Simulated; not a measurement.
# Mg_i (void) in SiC (P6_3mc), charge 0, part 2 of 2

How does the lattice of SiC (P6_3mc) respond to Mg_i (void) at charge 0, and which states lie at the filling edge? The model is a cell of 108 host atoms with 1 Mg put in.

Plane-wave PAW DFT, r2SCAN; relaxation and single points of a defect supercell.

So far: Set-up; Geometry, r2SCAN.

### 3. Single point

Level of this step: plane-wave PAW DFT, r2SCAN; single point of a neutral defect supercell on the structure relaxed with r2SCAN; PAW set soft_1.

The relaxed structure is kept and the sampling changed to a 2×2×2 shifted mesh. This run also reports how far each state near the gap is spread.

The sampling is now a 2×2×2 shifted mesh.

Contents of q0.point/input.yaml:

```yaml
crystal:
  checkpoint: "../q0.relax.run"
  host: checkpoint
basis:
  ecutwfc: 500
  xc_grid: 2
hamiltonian:
  xc: r2scan
  pseudopotentials: { kind: paw, paw: { folder: soft_1 } }
kpoints:
  mp_grid: { grid: [2, 2, 2], shift: [0.5, 0.5, 0.5] }
scf:
  occupations: { method: fermi_dirac, width: 0.01 }
  max_iter: 100
output:
  forces: true
  eigenvalues: true
  charged_corrections:
    epsilon: [7.09, 7.09, 7.35]
    static_epsilon: [10.43, 10.43, 10.95]
    defect_position: [0.111111, 0.222222, 0.437048]
  eigenstates: { localisation: true }
  populations: true
  band_densities: [{ bands: [v1, v1] }, { bands: [c1, c1] }]
  write_density: true
  write_potential: true
  volumetric_format: npy
checkpoint:
  read: "../q0.relax.run"
  write: "../q0.point.run"
  compress: false
  write_wavefunctions: false
  write_every: 100000
```

Command:

```sh
> dft run input.yaml --threads 4 --pin off --max-ram 15073MiB --backend cpu --events-out ev --progress --plain --runs-dir out
```

Numbers of over 12 decimals in the logs are rounded to 6 here.

Output:

```text
[...]
crystal.checkpoint: the structure is that of <dir>, a `relax` run, at its step 12: its result, under r2scan at a charge of 0 e; 109 atoms read, 0 with a starting moment; crystal.structure_sha256 for this input is
[...]
Crystal: 109 atoms, lattice volume = 1116.095 Å³
Basis set: ecut = 500 eV, 28399 PW (Γ), exchange–correlation on 144×144×240 points (8 copies of the dense FFT grid, shifted against one another)
Bands: 330, of which v1, the nominal top of the filled ones, is band 221 counted from 1 (220 counted from 0)
Symmetry: 1 space group operations
[...]
k-points: 4 of 8 (time reversal used)
[...]
Stability of the state it starts from, as read at its close in the unpolarized treatment: not read negative (Ritz values of 1 − χ₀K, real part plus size of imaginary part, from 1.1 to 1.6, by its mixing steps under no symmetry)
[...]
SCF iter  11: F=-50050.648556 eV  HF=-50050.648556 eV  |F-HF|=8.81e-9  |Δ(HF+E_count)|=   1.30e-8  Δρ=4.92e-7  dr2=1.19e-8  dr2_τ=3.03e-10  ethr=2.26e-11  ⟨swp⟩=14.5  Hψ=9287  notcnv=0
SCF 1 converged in 11 iterations: F = -50050.648556 eV  dr2 = 1.19e-8
[...]
SCF converged after 11 iterations
Free energy (F): -50050.648556 eV
[...]
Internal energy: -50050.640391 eV  (E = F + TS)
E sigma→0 (E₀):  -50050.644474 eV
Entropy (-TS):   -0.008165 eV (-0.075 meV/atom)
Fermi energy:    12.217862 eV
[...]
--- Forces (eV/Å), atoms counted from 1 ---
  atom   1  Si     0.13042943    -0.07147835     0.08990153
  atom   2  Si    -0.11947695     0.08488978     0.02266136
  [... 2 atoms left out ...]
  atom   5  Si    -0.14691925    -0.03375967    -0.09345438
  [... 2 atoms left out ...]
  atom   8  C      0.22012265    -0.18023220     0.03966973
  [... 2 atoms left out ...]
  atom  11  C     -0.11128917     0.13794220    -0.01308086
  [... 5 atoms left out ...]
  atom  17  Si     0.07181976    -0.04980646     0.01696597
  [... 2 atoms left out ...]
  atom  20  C      0.11495517    -0.19038390    -0.00057301
  [... 2 atoms left out ...]
  atom  23  C      0.02493833     0.11453279     0.08270109
  [... 29 atoms left out ...]
  atom  53  Si    -0.08004190     0.10205997    -0.10721944
  [... 2 atoms left out ...]
  atom  56  C      0.16577818    -0.24784345     0.01751877
  [... 26 atoms left out ...]
  atom  83  C     -0.00891765     0.06249604     0.06160628
  [... 25 atoms left out ...]
  atom 109  Mg     0.02571103    -0.05941331    -0.09390206
  max |Σ_I F_I| component: 4.91e-2 eV/Å
--- Band table (eV) ---
[...]
[... further k-points left out ...]
--- Löwdin populations: 109 sites ---
  site symbol       q [e]
     0     Si      2.9337
     1     Si      3.0269
  [... 2 atoms left out ...]
     4     Si      3.0921
  [... 2 atoms left out ...]
     7      C      5.0615
  [... 2 atoms left out ...]
    10      C      5.0020
  [... 5 atoms left out ...]
    16     Si      3.0870
  [... 2 atoms left out ...]
    19      C      5.0576
  [... 2 atoms left out ...]
    22      C      5.0029
  [... 29 atoms left out ...]
    52     Si      3.0943
  [... 2 atoms left out ...]
    55      C      5.0594
  [... 26 atoms left out ...]
    82      C      4.9988
  [... 25 atoms left out ...]
   108     Mg      8.2752
  spilling = 0.010754 (of n_electrons = 442.000000)
--- Band densities, each state counted as filled ---
  window                                       electrons  max residual (eV)  cut levels
  bands: [v1, v1]                               2.000000             2.5e-9           0
  bands: [c1, c1]                               2.000000             4.6e-5           0
```

The job ended after 4.9 min (4 threads of Arm Neoverse V1, shared host; peak memory 8.1 GiB; 18 min of CPU time).

In the SCF lines HF is the Harris–Foulkes energy and dr2 the Hartree energy of the density residual, in eV; the loop may stop once dr2 is under the threshold and the program's other checks hold. Hψ counts applications of the Hamiltonian.

Under r2SCAN at a 2×2×2 shifted mesh the largest force component on this structure is 0.25 eV/Å, so it isn't at rest in these settings.

States next to the filling edge at the first k-point, on the run's own zero (eigenstates.tsv). The participation number counts the atoms that a state is spread over, of 109; bands count from 0.

```csv
spin,band,energy (eV),occupation,participation,largest share on,share
both,215,8.867,2.00,71.0,C70,0.03
both,216,9.041,2.00,77.4,C45,0.02
both,217,9.071,2.00,80.0,C84,0.02
both,218,9.182,2.00,65.5,C7,0.03
both,219,9.299,2.00,73.5,C103,0.02
both,220,12.216,1.11,81.3,Si53,0.03
both,221,12.332,0.00,99.7,Si17,0.02
both,222,12.519,0.00,83.4,Si4,0.02
both,223,12.617,0.00,95.4,Si17,0.02
both,224,12.898,0.00,101.7,Si89,0.01
both,225,13.338,0.00,95.3,Si53,0.02
```

Valence electrons by atom (Löwdin), nearest atoms first, with the excess over far atoms of the same element, which can also hold differences between inequivalent host sites (the log counts sites from 0):

```csv
atom,distance from the centre (Å),electrons,excess
Mg109,0.04,8.275,-
C8,2.01,5.062,0.081
C56,2.04,5.059,0.079
C20,2.06,5.058,0.077
Si5,2.22,3.092,0.147
Si53,2.23,3.094,0.149
Si17,2.24,3.087,0.142
C11,2.36,5.002,0.022
```

Valence density in the ac plane at fractional y = 0.222, through the centre, with atoms of Si and C and Mg within 0.45 Å of it. It is the smooth field of the valence electrons, not physical close to the nuclei.

Ten steps, logarithmic in the rise over the least value, from '_' (0 e/Å³) to '@' (19 e/Å³), each cell a mean:
```
....::::..............::::..............::..........
..________..........________..........______........
::::......::::::::::......::::::::::::......::::::::
::::......::::::::::::....::::::::::::......::::::::
....................................................
..::------..______..------::..____..::------::..____
::========--......--========::....::--======--::....
::--======--::..::--======--::::..::--======--::..::
......::..............::::..............::..........
..__________........________........__________......
....______..::--::..______..::----::..______..::--::
::..____..::------::..____..::----::..______..::----
..--****==....::....________..::::..________....::::
..++@@@@##........__________........__________......
::::==++::::::::::..______..::::::::..______..::::::
::..____..::::--::::..____..::----::..______..::----
..________....::....________..::::....______....::..
..________..........________........________........
::........::::::::::......::::::::::::......::::::::
::::....::::::::::::::....::::::::::::......::::::::
....................................................
..::------..______..------::..____..::------::..____
::========--......--========::....::--======--::....
::--======--::..::--======--::::..::--======--::..::
```
Columns run along a (9.2 Å), rows up along c (15.1 Å). Atoms in or near the plane, at fractional coordinates: Si at (0.11, 0.83), Si at (0.11, 0.17), C at (0.11, 0.71), C at (0.11, 0.04), Si at (0.44, 0.83), Si at (0.45, 0.17), C at (0.44, 0.71), C at (0.44, 0.04), Si at (0.78, 0.83), Si at (0.78, 0.16), C at (0.78, 0.71), C at (0.78, 0.04), Mg at (0.11, 0.44).

Electrostatic potential energy in the ac plane at fractional y = 0.222, through the centre, with atoms of Si and C and Mg within 0.45 Å of it. With pseudopotentials it is smooth inside the atoms' cores, unlike the true potential.

Ten even steps from '0' (-34 eV) to '9' (13 eV), each cell a mean:
```
89999987789999877899999877
99999999999999999999999999
97557899987557999986568999
73342689862433799842524899
84333699973334799852325899
98668999998668999987678999
95003899983005999971017999
86325877785226877874237877
89999987899999887899999878
99999999999999999999999999
99999988899999988999999888
89889887789999877899998878
85224788899999887899999888
72000689999999999999999999
86446888999999988999999988
89999887789999866899998877
89999887789999877899998878
99999999999999999999999999
97657899987567999986568999
73342689862433799842524899
73332699963334799852325899
98667999997668999987578999
95103899983005999972027999
86225876785226877773137877
```
Columns run along a (9.2 Å; values clipped at the 3rd and 97th percentile), rows up along c (15.1 Å). Atoms in or near the plane, at fractional coordinates: Si at (0.11, 0.83), Si at (0.11, 0.17), C at (0.11, 0.71), C at (0.11, 0.04), Si at (0.44, 0.83), Si at (0.45, 0.17), C at (0.44, 0.71), C at (0.44, 0.04), Si at (0.78, 0.83), Si at (0.78, 0.16), C at (0.78, 0.71), C at (0.78, 0.04), Mg at (0.11, 0.44).

From the caveats of place-levels on the r2SCAN run of this state at a 2×2×2 shifted mesh, each cut to its opening words:

- charge 0: its alignment with the host at atomic sites is doubtful: the mean over the far sites moves by -0.1522 eV from their farther parts to their nearer, more than [...]
- charge 0: its sublattices stand up to 0.0301 Å off the host's, which by the two runs' forces adds about +0.07 eV to its energy against the host's, and moves the band [...]
- charge 0: its displacements don't fall off away from the defect: farther atoms stand 0.014 Å off the host's places

### 4. Summary of results

- charge: 0
- total moment: none, the run has no spin polarisation
- energy gained in the first finished relaxation of this state as set up: 6.64 eV, from the start as set up
- largest displacement from the places given at the start: 0.23 Å
- neighbours of Mg109: C 2.02, C 2.02, C 2.03, Si 2.24, Si 2.25, Si 2.26 Å
- states at the filling edge: filled in part

**Reading.** At charge 0 the cell relaxes by 6.64 eV from its start (a figure that depends in part on that start) in its first finished relaxation; after the last one (r2SCAN) atoms stand up to 0.23 Å from the places given at the start. place-levels (r2SCAN) holds charge 0 at 0 μB (lowest) and 2 μB (0.04 eV over the lowest), and puts (+1/0) at 2.43 eV above the valence top, with a gap of 2.37 eV. The energy fell by 6.640 eV from the randomly displaced start; against the sites as typed, Si17 ends farthest off, by 0.23 Å, once the mean shift is taken out. Under r2SCAN at a 2×2×2 shifted mesh, some levels at the filling edge are filled in part, under a smearing of 0.01 eV. Keep in mind: r2SCAN makes the gap too small and tends to spread out bound carriers; force components of up to 0.25 eV/Å remain in a run at the final settings.

[Logs are printed without paths, hosts, clocks, repeated set-up lines and the standing remarks that a program may print on its own settings, such as how far it seeks lower states.]

[Hosts, paths, dates, database ids (printed as entryN), source tags and the programs' standing remarks are cut or masked in the printed files.]

[A defect's name tells the site on which it was built; relaxed atoms can leave that site.]

[For some hosts the program warned that the k-mesh of the response run may be too coarse for force constants and the static dielectric constant; such warnings are not shown here.]
